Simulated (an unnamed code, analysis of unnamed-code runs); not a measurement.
# Where Cl_i (8-fold void) puts its levels in the gap of LiCl (Fm-3m)

Aim: at which Fermi levels does Cl_i (8-fold void) in LiCl (Fm-3m) change its charge? The model is a cell of 54 host atoms with 1 Cl put in.

Calculated with the unnamed code; place-levels on PBE runs: charge-transition levels and formation energies with image-charge correction and potential alignment at the atomic sites; PAW set soft_1.

### 1. Set-up

The cell holds 55 atoms: 27 Li and 28 Cl. Cell: a = 10.923 Å, b = 10.923 Å, c = 10.923 Å, α = 60.0°, β = 60.0°, γ = 60.0°. It derives from LiCl (space group Fm-3m). Nearest the centre at fractional (0.250, 0.917, 0.250): Cl55 at 0.00 Å, Li21 at 2.23 Å, Cl2 at 2.23 Å, Cl32 at 2.23 Å, Cl16 at 2.23 Å, Li19 at 2.23 Å, Li3 at 2.23 Å, Cl14 at 2.23 Å.

Coordinates:

```xyz
55
Lattice="0.0000 7.7238 7.7238 7.7238 0.0000 7.7238 7.7238 7.7238 0.0000" Properties=species:S:1:pos:R:3 pbc="T T T"
Li    0.0000    0.0000    0.0000
Cl    2.5746    2.5746    2.5746
Li    2.5746    2.5746    0.0000
Cl    5.1492    5.1492    2.5746
Li    5.1492    5.1492    0.0000
Cl    7.7238    7.7238    2.5746
Li    2.5746    0.0000    2.5746
Cl    5.1492    2.5746    5.1492
Li    5.1492    2.5746    2.5746
Cl    7.7238    5.1492    5.1492
Li    7.7238    5.1492    2.5746
Cl   10.2984    7.7238    5.1492
Li    5.1492    0.0000    5.1492
Cl    7.7238    2.5746    7.7238
Li    7.7238    2.5746    5.1492
Cl   10.2984    5.1492    7.7238
Li   10.2984    5.1492    5.1492
Cl   12.8730    7.7238    7.7238
Li    0.0000    2.5746    2.5746
Cl    2.5746    5.1492    5.1492
Li    2.5746    5.1492    2.5746
Cl    5.1492    7.7238    5.1492
Li    5.1492    7.7238    2.5746
Cl    7.7238   10.2984    5.1492
Li    2.5746    2.5746    5.1492
Cl    5.1492    5.1492    7.7238
Li    5.1492    5.1492    5.1492
Cl    7.7238    7.7238    7.7238
Li    7.7238    7.7238    5.1492
Cl   10.2984   10.2984    7.7238
Li    5.1492    2.5746    7.7238
Cl    7.7238    5.1492   10.2984
Li    7.7238    5.1492    7.7238
Cl   10.2984    7.7238   10.2984
Li   10.2984    7.7238    7.7238
Cl   12.8730   10.2984   10.2984
Li    0.0000    5.1492    5.1492
Cl    2.5746    7.7238    7.7238
Li    2.5746    7.7238    5.1492
Cl    5.1492   10.2984    7.7238
Li    5.1492   10.2984    5.1492
Cl    7.7238   12.8730    7.7238
Li    2.5746    5.1492    7.7238
Cl    5.1492    7.7238   10.2984
Li    5.1492    7.7238    7.7238
Cl    7.7238   10.2984   10.2984
Li    7.7238   10.2984    7.7238
Cl   10.2984   12.8730   10.2984
Li    5.1492    5.1492   10.2984
Cl    7.7238    7.7238   12.8730
Li    7.7238    7.7238   10.2984
Cl   10.2984   10.2984   12.8730
Li   10.2984   10.2984   10.2984
Cl   12.8730   12.8730   12.8730
Cl    9.0111    3.8619    9.0111
```

Known beforehand: the electronic dielectric constant, 3.15, and the static one, 9.35, computed on the host (DFPT, PBEsol, on the LDA cell), and a cell off the functional's own equilibrium shifts the ionic part.

The cell's shortest repeat is 10.9 Å.

### 2. The runs of each charge state

A transition level is the Fermi level at which two charge states cost the same, so each charge needs its own total energy, at its own relaxed structure.

Each atom starts 0.05 Å or so off its site in a random direction: a symmetric start keeps its symmetry, and would miss off-centre moves and Jahn–Teller distortions. Forces are taken at the zone centre alone. The cell holds 1 electron more than the neutral one, with a uniform background that keeps it neutral on the whole.

The sampling was tested on the host first: at the k-points planned (1x1x1 Gamma-centred) its energy lies 0.025 eV an atom from the dense-mesh value, so the final energies take a denser sampling.

One of the inputs; charge, spin and start change from state to state.

File qm1.relax_smeared/input.yaml:

```yaml
crystal:
  lattice:
    - [0.0, 2.57460719, 2.57460719]
    - [2.57460719, 0.0, 2.57460719]
    - [2.57460719, 2.57460719, 0.0]
  atoms:
    - { symbol: Li, position: [0.0, 0.0, 0.0] }
    - { symbol: Cl, position: [0.5, 0.5, 0.5] }
  supercell: [3, 3, 3]
  defects: [{ interstitial: { symbol: Cl, position: [0.25, 0.916667, 0.25] } }]
total_charge: -1
basis:
  ecutwfc: 420
  xc_grid: 2
hamiltonian:
  xc: pbe
  pseudopotentials: { kind: paw, paw: { folder: soft_1 } }
kpoints:
  mp_grid: { grid: [1, 1, 1] }
scf:
  occupations: { method: fermi_dirac, width: 0.01 }
  max_iter: 80
output:
  forces: true
  charged_corrections: { epsilon: 3.15, static_epsilon: 9.35 }
relax:
  f_tol: 0.01
  max_steps: 80
  random_displacement: { amplitude: 0.05, seed: 5473 }
checkpoint:
  write: "../qm1.relax_smeared.run"
  compress: false
  write_wavefunctions: true
  write_every: 100000
```

Command:

```console
> dft run input.yaml --threads 4 --pin off --max-ram 7536MiB --backend cpu --events-out ev --progress --plain --runs-dir out
```

The relaxed structure is kept and the sampling changed to a 2×2×2 shifted mesh.

The run of this state that the levels use, under PBE:

File qm1.point/input.yaml:

```yaml
crystal:
  checkpoint: "../qm1.relax_smeared.run"
  host: checkpoint
total_charge: -1
basis:
  ecutwfc: 420
  xc_grid: 2
hamiltonian:
  xc: pbe
  pseudopotentials: { kind: paw, paw: { folder: soft_1 } }
kpoints:
  mp_grid: { grid: [2, 2, 2], shift: [0.5, 0.5, 0.5] }
scf:
  occupations: { method: fermi_dirac, width: 0.01 }
  max_iter: 80
output:
  forces: true
  eigenvalues: true
  charged_corrections:
    epsilon: 3.15
    static_epsilon: 9.35
    defect_position: [0.25, 0.916667, 0.25]
  eigenstates: { localisation: true }
  populations: true
  band_densities: [{ bands: [v1, v1] }, { bands: [c1, c1] }]
  write_density: true
  write_potential: true
  volumetric_format: npy
checkpoint:
  read: "../qm1.relax_smeared.run"
  write: "../qm1.point.run"
  compress: false
  write_wavefunctions: false
  write_every: 100000
```

Relaxations under PBE at the zone centre alone; times on 4 threads of Arm Neoverse N1, shared host:

| charge | moment (μB) | occupations | outcome | steps | largest displacement against the far atoms (Å) | time |
| --- | --- | --- | --- | --- | --- | --- |
| −1 | 0 | fermi-dirac | converged | 6 | 0.62 | 36 s |
| 0 | 1 | fermi-dirac | converged | 11 | 1.15 | 2.6 min |

Single points under PBE at a 2×2×2 shifted mesh; times on 4 threads of Arm Neoverse N1, shared host:

| charge | moment (μB) | occupations | outcome | time |
| --- | --- | --- | --- | --- |
| −1 | 0 | fermi-dirac | converged | 1.8 min |
| 0 | 1 | fermi-dirac | converged | 3.9 min |

Distances (Å) from Cl55 to the nearest atoms after relaxation with PBE:

| charge | moment (μB) | 1. | 2. | 3. | 4. | 5. | 6. |
| --- | --- | --- | --- | --- | --- | --- | --- |
| −1 | 0 | Li 2.30 | Li 2.30 | Li 2.30 | Li 2.30 | Cl 2.84 | Cl 2.84 |
| 0 | 1 | Li 2.27 | Li 2.27 | Cl 2.59 | Cl 2.63 | Li 2.77 | Li 3.02 |

### 3. Levels against the band edges, PBE

A charged cell interacts with its images and the background, and its potential has another zero than the host's. place-levels removes the first by a point-charge model, screened by the static dielectric constant since the ions have relaxed around the charge, and the second by comparing potentials at atoms far from the defect.

The host is a run of the defect-free crystal in the same cutoffs, grids and k-points, so that basis and sampling errors cancel in part in the differences. The host is run in a cell of 2 atoms on a matching mesh. Its band edges are searched through the zone by a band path, so the gap is smaller than, or equal to, that on the mesh. Chemical potentials are energies per atom of Cl (Cl2 molecule), run with the same functional and cutoff.

File levels.point.yaml:

```yaml
host:
  run: host.point.run
states: [qm1.point.run, q0_M1.point.run]
geometry_from:
  qm1.point.run: qm1.relax_smeared.run
  q0_M1.point.run: q0_M1.relax_smeared.run
chemical_potentials:
  Cl:
    energy: -1079.444131
    dataset: "<sha256 of the dataset>"
epsilon: 3.15
static_epsilon: 9.35
vertical:
  - { from: qm1.point.run, to: qm1.point_neutral.run }
```

Command:

```console
> dft place-levels levels.point.yaml -- --threads 4 --pin off --max-ram 7536MiB
```

Numbers of over 12 decimals in the logs are rounded to 6 here.

Output:

```text
[... repeated set-up lines and file paths are left out, and long positions are rounded to six places ...]
(0/-1) 2.188 eV above the valence edge, 4.075 eV under the conduction edge
formation energy of charge 0: +2.697 eV with the Fermi level at the valence edge
formation energy of charge -1: +4.885 eV with the Fermi level at the valence edge
vertical -1 to 0: no energy, since no alignment is typed
  the change from vertical[0].from (qm1.point.run) to vertical[0].to (qm1.point_neutral.run): by its potential at epsilon 3.15 it stands at 0.177 0.844 0.178, with an rms radius of about 2.2 Å (1.2 1.2 1.3 Å across the planes of the cell's vectors); [...]
  edges by pbe, gap 6.263 eV; the host is sampled to repeats of 21.85 Å
  the defect's cells are sampled to repeats of 21.85 Å, like sampling
  charge 0: +0.000 eV for its dipole among its images, +0.000 omitted
  charge -1: -35844.5204 eV with its correction of +0.065 eV, at epsilon 9.35, aligned at sites: +0.1636 eV, mean over 22 atomic sites at or beyond 5.46 Å from the defect at [0.2500, 0.9167, 0.2500], with +0.000000 for the charge's moments and without [...]
  of states[1] (q0_M1.point.run): its alignment with the host at atomic sites is doubtful: the mean over the far sites moves by +0.0919 eV from their farther parts to their nearer, more than 0.05 eV. [...]
  of states[0] (qm1.point.run): its alignment with the host at atomic sites is doubtful: the mean over the far sites moves by +0.2099 eV from their farther parts to their nearer, more than 0.05 eV. [...]
  of vertical[0].from (qm1.point.run): its displacements don't fall off away from the defect: farther atoms stand 0.035 Å off the host's places. [...]
  vertical[0].to (qm1.point_neutral.run): levels filled in part (TS 0.009 eV): its energy is of no whole electron's
  of vertical[0].to (qm1.point_neutral.run): its displacements don't fall off away from the defect: farther atoms stand 0.035 Å off the host's places. [...]
```

Elapsed: 0.32 s, on 4 threads of Arm Neoverse N1, shared host.

Levels between the charges placed, in eV above the valence top:

|  | gap (eV) | (0/−1) |
| --- | --- | --- |
| PBE | 6.26 | 2.19 |

Corrections by state:

| charge | moment (μB) | image terms and alignment (eV) | band filling (eV) | ε used | over the lowest of its charge, as the program ranks them, band filling apart (eV) |
| --- | --- | --- | --- | --- | --- |
| 0 | 1.0 | 0.000 | - | - | 0.000 |
| −1 | 0.0 | 0.065 | - | 9.35 | 0.000 |

The charged structures listed were also run neutral, and place-levels reads from each pair, by the potential or the spins, how wide the charge is by which they differ; that can be the carrier of either run.

| charge | rms radius (Å) | spread where it is widest against the cell (Å) | wide from (Å) | reading |
| --- | --- | --- | --- | --- |
| −1 | 2.2 | 1.31 | 1.54 | narrow |

The neutral runs of these pairs need not share the spin of the lowest neutral state, and very wide values only mean spread over the cell.

From the program's caveats on the states, each cut to its opening words:

- charge 0 (1 μB): its alignment with the host at atomic sites is doubtful: the mean over the far sites moves by +0.0919 eV from their farther parts to their nearer, more than [...]
- charge 0 (1 μB): its displacements don't fall off away from the defect: farther atoms stand 0.047 Å off the host's places
- charge 0 (1 μB): its moments are held at its close (magnetization.spin_locking), by a field of 0.115 eV a Bohr magneton, and its energy and levels are of the state that this [...]
- charge −1: its alignment with the host at atomic sites is doubtful: the mean over the far sites moves by +0.2099 eV from their farther parts to their nearer, more than [...]
- charge −1: its displacements don't fall off away from the defect: farther atoms stand 0.035 Å off the host's places

Chemical potentials of the elements' reference phases, run alike. Formation energies (elemental references), with the Fermi level at the valence top and at the conduction bottom (gap 6.26 eV):

| charge | at valence top (eV) | at conduction bottom (eV) | correction included (eV) |
| --- | --- | --- | --- |
| 0 | 2.70 | 2.70 | 0.00 |
| −1 | 4.88 | -1.38 | 0.06 |

Fermi level (eV), lowest formation energy (eV) and a bar from the least value:
```
     0.00       2.70 ##############################
     0.57       2.70 ##############################
     1.14       2.70 ##############################
     1.71       2.70 ##############################
     2.28       2.61 #############################
     2.84       2.04 #########################
     3.42       1.47 #####################
     3.99       0.90 #################
     4.56       0.33 #############
     5.13      -0.24 ########
     5.69      -0.81 ####
     6.26      -1.38
```

### 4. Effect of the sampling

The relaxations' own energies give the levels at their sampling, for comparison.

File levels.relax_mesh.yaml:

```yaml
host:
  run: host.relax.run
states: [qm1.relax_smeared.run, q0_M1.relax_smeared.run]
chemical_potentials:
  Cl:
    energy: -1079.444131
    dataset: "<sha256 of the dataset>"
```

Command:

```console
> dft place-levels levels.relax_mesh.yaml -- --threads 4 --pin off --max-ram 7536MiB
```

Output:

```text
(0/-1) 2.367 eV above the valence edge, 3.881 eV under the conduction edge
formation energy of charge 0: +2.201 eV with the Fermi level at the valence edge
formation energy of charge -1: +4.568 eV with the Fermi level at the valence edge
  edges by pbe, gap 6.249 eV; the host is sampled to repeats of 10.92 Å
[... the lines on each state left out ...]
```

The job ended after 0.13 s (4 threads).

Levels between neighbouring charges, in eV above the valence top:

|  | gap (eV) | (0/−1) |
| --- | --- | --- |
| the zone centre alone | 6.25 | 2.37 |
| a 2×2×2 shifted mesh | 6.26 | 2.19 |

Going from the zone centre alone to a 2×2×2 shifted mesh moves the levels that carry no band-filling term by up to 0.18 eV and formation energies against the elements by up to 0.50 eV.

### 5. What came out

```yaml
gap_of_the_host: 6.26 eV (PBE)
level_0_minus_1: 2.19 eV above the valence top
lowest_of_the_charges_placed_just_above_the_valence_top_0p02_ev: 0
lowest_of_the_charges_placed_just_below_the_conduction_bottom_0p02_ev: −1
lowest_formation_energy_at_mid_gap_of_the_charges_run_elemental_references: 1.75 eV
```

What this shows: Of the charges placed (−1 and 0), the lowest changes at 2.19 eV (0/−1) above the valence top, in a gap of 6.26 eV. Charges above 0 and below −1 were not placed, so these runs say nothing of levels that involve them. States placed: 0 at 1 μB; −1 at 0 μB. Other spin states or structures, where not listed, weren't placed. At charge 0 the atom put in ends up to 1.1 Å from its starting place, so the name tells the start alone and the levels can join different sites. Going from the zone centre alone to a 2×2×2 shifted mesh moves the levels that carry no band-filling term by up to 0.18 eV and formation energies against the elements by up to 0.50 eV. The program doubts the alignment of potentials for at least one state, a sign that the cell is small. Limits: PBE makes the gap too small and tends to spread out bound carriers; where a gas molecule sets a chemical potential or the host's formation energy, its binding is uncorrected; force components of up to 0.44 eV/Å remain in a run at the final settings.

[Logs are printed without paths, hosts, clocks, repeated set-up lines and the standing remarks that a program may print on its own settings, such as how far it seeks lower states.]

[Hosts, paths, dates, database ids (printed as entryN), source tags and the programs' standing remarks are cut or masked in the printed files.]

[Where a table of states has a column of steps, it counts the stored structures, which are thinned; the runs took as many ionic steps or more.]

[A defect's name tells the site on which it was built; relaxed atoms can leave that site.]

[For some hosts the program warned that the k-mesh of the response run may be too coarse for force constants and the static dielectric constant; such warnings are not shown here.]
